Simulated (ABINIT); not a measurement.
**Zero-point renormalisation of the gap of BN by perturbation theory**

How far do phonons shift the band edges of BN, and how fast does the sum over wavevectors converge?

Calculated with ABINIT 10.8.3; DFT LDA, scalar-relativistic, plane waves, PseudoDojo norm-conserving pseudopotentials.

## (1) Starting point

Symmetry: F-43m, No. 216, cubic system. The conventional cell has a = 3.626 Å, b = 3.626 Å, c = 3.626 Å, α = 90.00°, β = 90.00°, γ = 90.00°. B has 4 N at 1.57 Å nearest. Nearest to N lie 4 B at 1.57 Å. Farther neighbours and most contacts between anions are not listed.

As a file:

```cif
data_structure
_symmetry_space_group_name_H-M 'F-43m'
_symmetry_Int_Tables_number 216
_cell_length_a 3.6260
_cell_length_b 3.6260
_cell_length_c 3.6260
_cell_angle_alpha 90.000
_cell_angle_beta 90.000
_cell_angle_gamma 90.000
_cell_volume 47.67
loop_
_atom_site_label
_atom_site_type_symbol
_atom_site_symmetry_multiplicity
_atom_site_Wyckoff_symbol
_atom_site_fract_x
_atom_site_fract_y
_atom_site_fract_z
_atom_site_occupancy
B1 B 4 a 0.00000 0.00000 0.00000 1
N1 N 4 c 0.75000 0.25000 0.75000 1
```

## (2) Ground state

The ground state, with its potential written out for the Sternheimer part of the self-energy.

File gs.abi:

```
# ground state
tolvrs 1.0d-16
prtden 1
prtwf 1

# basis, mesh and filling
ecut 42.0
ngkpt 8 8 8
nshiftk 1
shiftk 0.0 0.0 0.0
istwfk *1
occopt 1
nband 4
nstep 100
diemac 9.0
prtebands 0
prtgsr 0

# cell and atoms
acell 3*1.0 Angstrom
rprim 
    -1.813001 0.0 1.813001
    0.0 1.813001 1.813001
    -1.813001 1.813001 0.0
ntypat 2
znucl 5 7
natom 2
typat 1 2
xred 
    0.0 0.0 0.0
    0.75 0.75 0.75
pp_dirpath "./pseudo"
pseudos "B.upf, N.upf"

prtpot 1
```

Started as:

```bash
$ OMP_NUM_THREADS=1 mpirun -n 5 abinit gs.abi > gs.log
```

Numbers of over 12 decimals in the logs are rounded to 6 here.

The log of the run:

```text
- input  file    -> gs.abi
- output file    -> gs.abo
- root for input  files -> gsi
- root for output files -> gso

 Symmetries : space group F-4 3 m (#216); Bravais cF (face-center cubic)
================================================================================
 Values of the parameters that define the memory need of the present run
     intxc =       0    ionmov =       0      iscf =       7    lmnmax =       4
     lnmax =       4     mgfft =      30  mpssoang =       2    mqgrid =    3001
[...]
0.04688    0.09375    0.04688    0.02344    0.01172
           xangst      0.0000000000E+00  0.0000000000E+00  0.0000000000E+00
[...]
xcart      0.0000000000E+00  0.0000000000E+00  0.0000000000E+00
                      -5.1391130340E+00  5.1391130340E+00  5.1391130340E+00
             xred      0.0000000000E+00  0.0000000000E+00  0.0000000000E+00
                       7.5000000000E-01  7.5000000000E-01  7.5000000000E-01
            znucl        5.00000    7.00000

================================================================================
[key lines of the parts left out:]
pressure_GPa:  -1.3852E+01
```

It took 4.3 s on 5 MPI ranks of Intel Xeon at 2.80GHz (Skylake/Cascade Lake), shared host; peak memory 0.07 GiB; 20 s of CPU time.

Numbers from this step:

| Property | Result |
| --- | --- |
| free energy | -365.3171 eV |
| volume per atom | 5.959 Å³ |
| pressure | -13.85 GPa |

At -13.9 GPa the cell is away from the equilibrium volume of this level: left free, it would shrink.

## (3) Linear response on the coarse mesh

Phonons and first-order potentials on the 4×4×4 mesh, with the field response for the long-range dipole terms.

File dfpt.abi:

```
ndtset 9

# common to the responses
getwfk_filepath "gso_WFK"
nqpt 1
kptopt 3
rfphon 1
rfatpol 1 2
rfdir 1 1 1
tolvrs 1.0d-08
prtpot 1
prtwf 0
prepgkk 0

# d/dk
qpt1 0.0 0.0 0.0
kptopt1 2
rfphon1 0
rfelfd1 2
iscf1 -3
tolvrs1 0.0
tolwfr1 1.0d-18
prtwf1 1
prtpot1 0

# zone centre: displacements and field
qpt2 0.0 0.0 0.0
kptopt2 2
rfelfd2 3
getddk2 1

# the other wavevectors
qpt3 0.25 0.0 0.0
qpt4 0.5 0.0 0.0
qpt5 0.25 0.25 0.0
qpt6 0.5 0.25 0.0
qpt7 -0.25 0.25 0.0
qpt8 0.5 0.5 0.0
qpt9 -0.25 0.5 0.25
getwfq_filepath3 "gso_WFK"
getwfq_filepath4 "gso_WFK"
getwfq_filepath5 "gso_WFK"
getwfq_filepath6 "gso_WFK"
getwfq_filepath7 "gso_WFK"
getwfq_filepath8 "gso_WFK"
getwfq_filepath9 "gso_WFK"

# basis, mesh and filling
ecut 42.0
ngkpt 8 8 8
nshiftk 1
shiftk 0.0 0.0 0.0
istwfk *1
occopt 1
nband 4
nstep 100
diemac 9.0
prtebands 0
prtgsr 0

# cell and atoms
acell 3*1.0 Angstrom
rprim 
    -1.813001 0.0 1.813001
    0.0 1.813001 1.813001
    -1.813001 1.813001 0.0
ntypat 2
znucl 5 7
natom 2
typat 1 2
xred 
    0.0 0.0 0.0
    0.75 0.75 0.75
pp_dirpath "./pseudo"
pseudos "B.upf, N.upf"
```

Started as:

```bash
$ OMP_NUM_THREADS=1 mpirun -n 5 abinit dfpt.abi > dfpt.log
```

The log of the run:

```text
- input  file    -> dfpt.abi
- output file    -> dfpt.abo
- root for input  files -> dfpti
- root for output files -> dfpto

 DATASET    1 : space group F-4 3 m (#216); Bravais cF (face-center cubic)
================================================================================
 Values of the parameters that define the memory need for DATASET  1 (RF).
     intxc =       0      iscf =      -3    lmnmax =       4     lnmax =       4
     mgfft =      30  mpssoang =       2    mqgrid =    3001     natom =       2
[...]
[...]
                       outvars : Printing only first  50 k-points.
           xangst      0.0000000000E+00  0.0000000000E+00  0.0000000000E+00
[...]
xcart      0.0000000000E+00  0.0000000000E+00  0.0000000000E+00
                      -5.1391130340E+00  5.1391130340E+00  5.1391130340E+00
             xred      0.0000000000E+00  0.0000000000E+00  0.0000000000E+00
                       7.5000000000E-01  7.5000000000E-01  7.5000000000E-01
            znucl        5.00000    7.00000

================================================================================
```

Run time: 11 min. Hardware: 5 MPI ranks; peak memory 0.11 GiB; 56 min of CPU time.

ε∞:

```
4.56 0.00 0.00
0.00 4.56 0.00
0.00 0.00 4.56
```

The ε∞ is isotropic, 4.56.

## (4) Bands for the sum, k-mesh 4×4×4

The sum over wavevectors needs wavefunctions at k + q, with a few empty bands.

File nscf4_14.abi:

```
# bands on the mesh of the sum
iscf -2
getden_filepath "gso_DEN"
tolwfr 1.0d-16
nbdbuf 4
prtwf 1

# basis, mesh and filling
ecut 42.0
ngkpt 4 4 4
nshiftk 1
shiftk 0.0 0.0 0.0
istwfk *1
occopt 1
nband 18
nstep 100
diemac 9.0
prtebands 0
prtgsr 0

# cell and atoms
acell 3*1.0 Angstrom
rprim 
    -1.813001 0.0 1.813001
    0.0 1.813001 1.813001
    -1.813001 1.813001 0.0
ntypat 2
znucl 5 7
natom 2
typat 1 2
xred 
    0.0 0.0 0.0
    0.75 0.75 0.75
pp_dirpath "./pseudo"
pseudos "B.upf, N.upf"
```

Started as:

```bash
$ OMP_NUM_THREADS=1 mpirun -n 5 abinit nscf4_14.abi > nscf4_14.log
```

The log of the run:

```text
- input  file    -> nscf4_14.abi
- output file    -> nscf4_14.abo
- root for input  files -> nscf4_14i
- root for output files -> nscf4_14o

 Symmetries : space group F-4 3 m (#216); Bravais cF (face-center cubic)
================================================================================
 Values of the parameters that define the memory need of the present run
     intxc =       0    ionmov =       0      iscf =      -2    lmnmax =       4
     lnmax =       4     mgfft =      30  mpssoang =       2    mqgrid =    3001
[...]
typat      1  2
              wtk        0.01563    0.12500    0.06250    0.09375    0.37500    0.18750
                         0.04688    0.09375
           xangst      0.0000000000E+00  0.0000000000E+00  0.0000000000E+00
[...]
xcart      0.0000000000E+00  0.0000000000E+00  0.0000000000E+00
                      -5.1391130340E+00  5.1391130340E+00  5.1391130340E+00
             xred      0.0000000000E+00  0.0000000000E+00  0.0000000000E+00
                       7.5000000000E-01  7.5000000000E-01  7.5000000000E-01
            znucl        5.00000    7.00000

================================================================================
```

The job ended after 3.4 s (5 MPI ranks; peak memory 0.07 GiB; 16 s of CPU time).

Numbers from this step:

```yaml
gap_on_the_mesh_of_this_run: 4.407 eV
```

## (5) Self-energy, k-mesh 4×4×4, fine mesh 4×4×4

The Fan–Migdal and Debye–Waller terms at the band edges. High empty bands enter by the Sternheimer equation, and the divergence of polar coupling at the zone centre is integrated analytically.

File eph_q4.abi:

```
# electron-phonon self-energy
optdriver 7
eph_task 4
getddb_filepath "merged_DDB"
getdvdb_filepath "merged_DVDB"
getwfk_filepath "nscf4_14o_WFK"
getpot_filepath "gso_POT"
ddb_ngqpt 4 4 4
eph_ngqpt_fine 4 4 4
eph_stern 1
eph_intmeth 1
zcut 0.01 eV
tmesh 0.0 100.0 9
gw_qprange 0
symsigma 1
eph_frohl_ntheta 12
nfreqsp 241
freqspmax 2.4 eV
prtphdos 0
mixprec 1
boxcutmin 1.1
tolwfr 1.0d-14

# basis, mesh and filling
ecut 42.0
ngkpt 4 4 4
nshiftk 1
shiftk 0.0 0.0 0.0
istwfk *1
occopt 1
nband 14
nstep 100
diemac 9.0
prtebands 0
prtgsr 0

# cell and atoms
acell 3*1.0 Angstrom
rprim 
    -1.813001 0.0 1.813001
    0.0 1.813001 1.813001
    -1.813001 1.813001 0.0
ntypat 2
znucl 5 7
natom 2
typat 1 2
xred 
    0.0 0.0 0.0
    0.75 0.75 0.75
pp_dirpath "./pseudo"
pseudos "B.upf, N.upf"
```

File mrgddb.in:

```
merged_DDB
merged
8
dfpto_DS2_DDB
dfpto_DS3_DDB
dfpto_DS4_DDB
dfpto_DS5_DDB
dfpto_DS6_DDB
dfpto_DS7_DDB
dfpto_DS8_DDB
dfpto_DS9_DDB
```

File mrgdv.in:

```
merged_DVDB
merged
28
dfpto_DS2_POT1
dfpto_DS2_POT4
dfpto_DS3_POT1
dfpto_DS3_POT2
dfpto_DS3_POT4
dfpto_DS3_POT5
dfpto_DS4_POT1
dfpto_DS4_POT2
dfpto_DS4_POT4
dfpto_DS4_POT5
dfpto_DS5_POT1
dfpto_DS5_POT4
dfpto_DS6_POT1
dfpto_DS6_POT2
dfpto_DS6_POT3
dfpto_DS6_POT4
dfpto_DS6_POT5
dfpto_DS6_POT6
dfpto_DS7_POT1
dfpto_DS7_POT3
dfpto_DS7_POT4
dfpto_DS7_POT6
dfpto_DS8_POT1
dfpto_DS8_POT4
dfpto_DS9_POT1
dfpto_DS9_POT2
dfpto_DS9_POT4
dfpto_DS9_POT5
```

Started as:

```bash
$ OMP_NUM_THREADS=1 mpirun -n 5 abinit eph_q4.abi > eph_q4.log
```

The log of the run:

```text
- input  file    -> eph_q4.abi
- output file    -> eph_q4.abo
- root for input  files -> eph_q4i
- root for output files -> eph_q4o

 Symmetries : space group F-4 3 m (#216); Bravais cF (face-center cubic)
================================================================================
 Values of the parameters that define the memory need of the present run
     intxc =       0    ionmov =       0      iscf =       7    lmnmax =       4
     lnmax =       4     mgfft =      16  mpssoang =       2    mqgrid =    3001
[...]
tolwfr      1.00000000E-14
            tmesh      0.00000000E+00  1.00000000E+02  9.00000000E+00
            typat      1  2
           xangst      0.0000000000E+00  0.0000000000E+00  0.0000000000E+00
[...]
xcart      0.0000000000E+00  0.0000000000E+00  0.0000000000E+00
                      -5.1391130340E+00  5.1391130340E+00  5.1391130340E+00
             xred      0.0000000000E+00  0.0000000000E+00  0.0000000000E+00
                       7.5000000000E-01  7.5000000000E-01  7.5000000000E-01
             zcut      3.67493222E-04 Hartree
            znucl        5.00000    7.00000

================================================================================
```

Elapsed: 4.5 s, on 5 MPI ranks; peak memory 0.08 GiB; 21 s of CPU time.

Bands 1 to 4 are filled; E_QP and Z are left blank where the level sits near a pole and the linearised equation fails. Self energy, by row:

```
T (K)   k1   k2  k3  band  E_KS (eV)  E_QP (eV)  E_QP - E_KS (eV)  Re Sigma(E_KS) (eV)  Im Sigma(E_KS) (eV)      Z  Fan-Migdal (eV)  Debye-Waller (eV)
    0    0    0   0     2      7.888      8.061             0.173                0.259               -0.001   0.67           -2.078              2.337
    0    0    0   0     3      7.888      8.061             0.173                0.259               -0.001   0.67           -2.078              2.337
    0    0    0   0     4      7.888      8.061             0.173                0.259               -0.001   0.67           -2.078              2.337
    0    0    0   0     5      16.59      16.39            -0.198               -0.314               -0.003  0.631           -1.809              1.494
    0    0    0   0     6      16.59      16.39            -0.198               -0.314               -0.003  0.631           -1.809              1.494
    0    0    0   0     7      16.59      16.39            -0.198               -0.314               -0.003  0.631           -1.809              1.494
  300    0    0   0     2      7.888      8.062             0.174                0.262               -0.001  0.665           -2.339                2.6
  300    0    0   0     3      7.888      8.062             0.174                0.262               -0.001  0.665           -2.339                2.6
  300    0    0   0     4      7.888      8.062             0.174                0.262               -0.001  0.665           -2.339                2.6
  300    0    0   0     5      16.59      16.39            -0.201               -0.323               -0.003  0.622           -1.966              1.642
  300    0    0   0     6      16.59      16.39            -0.201               -0.323               -0.003  0.622           -1.966              1.642
  300    0    0   0     7      16.59      16.39            -0.201               -0.323               -0.003  0.622           -1.966              1.642
  600    0    0   0     2      7.888      8.066             0.178                0.284               -0.001  0.627           -3.313              3.597
  600    0    0   0     3      7.888      8.066             0.178                0.284               -0.001  0.627           -3.313              3.597
  600    0    0   0     4      7.888      8.066             0.178                0.284               -0.001  0.627           -3.313              3.597
  600    0    0   0     5      16.59      16.38            -0.213               -0.374               -0.004   0.57             -2.6              2.226
  600    0    0   0     6      16.59      16.38            -0.213               -0.374               -0.004   0.57             -2.6              2.226
  600    0    0   0     7      16.59      16.38            -0.213               -0.374               -0.004   0.57             -2.6              2.226
    0  0.5  0.5   0     3      3.001      3.159             0.158                0.265               -0.006  0.598           -1.335                1.6
    0  0.5  0.5   0     4      3.001      3.159             0.158                0.265               -0.006  0.598           -1.335                1.6
    0  0.5  0.5   0     5      12.29      12.07            -0.221               -0.358               -0.006  0.617           -0.696              0.338
  300  0.5  0.5   0     3      3.001       3.16             0.159                0.278               -0.007  0.571           -1.497              1.776
  300  0.5  0.5   0     4      3.001       3.16             0.159                0.278               -0.007  0.571           -1.497              1.776
  300  0.5  0.5   0     5      12.29      12.07            -0.222               -0.362               -0.006  0.614           -0.733              0.371
  600  0.5  0.5   0     3      3.001          -                 -                0.346               -0.012      -           -2.101              2.447
  600  0.5  0.5   0     4      3.001          -                 -                0.346               -0.012      -           -2.101              2.447
  600  0.5  0.5   0     5      12.29      12.07            -0.228               -0.391               -0.007  0.583           -0.895              0.503
```

Non-adiabatic Allen-Heine-Cardona theory, fixed cell. Table of shift of the fundamental gap, on the mass shell by temperature:

```csv
temperature (K),"shift of the fundamental gap, on the mass shell (meV)"
0,-617
100,-617
200,-617
300,-624
400,-636
500,-653
600,-675
700,-700
800,-729
```

[end of part 1 of 3]

[Launcher and loader lines and one remark on files are left out of these logs.]

[Logs are printed without paths, hosts, clocks, repeated set-up lines and the standing remarks that a program may print on its own settings, such as how far it seeks lower states.]

[Hosts, paths, dates, database ids (printed as entryN), source tags and the programs' standing remarks are cut or masked in the printed files.]
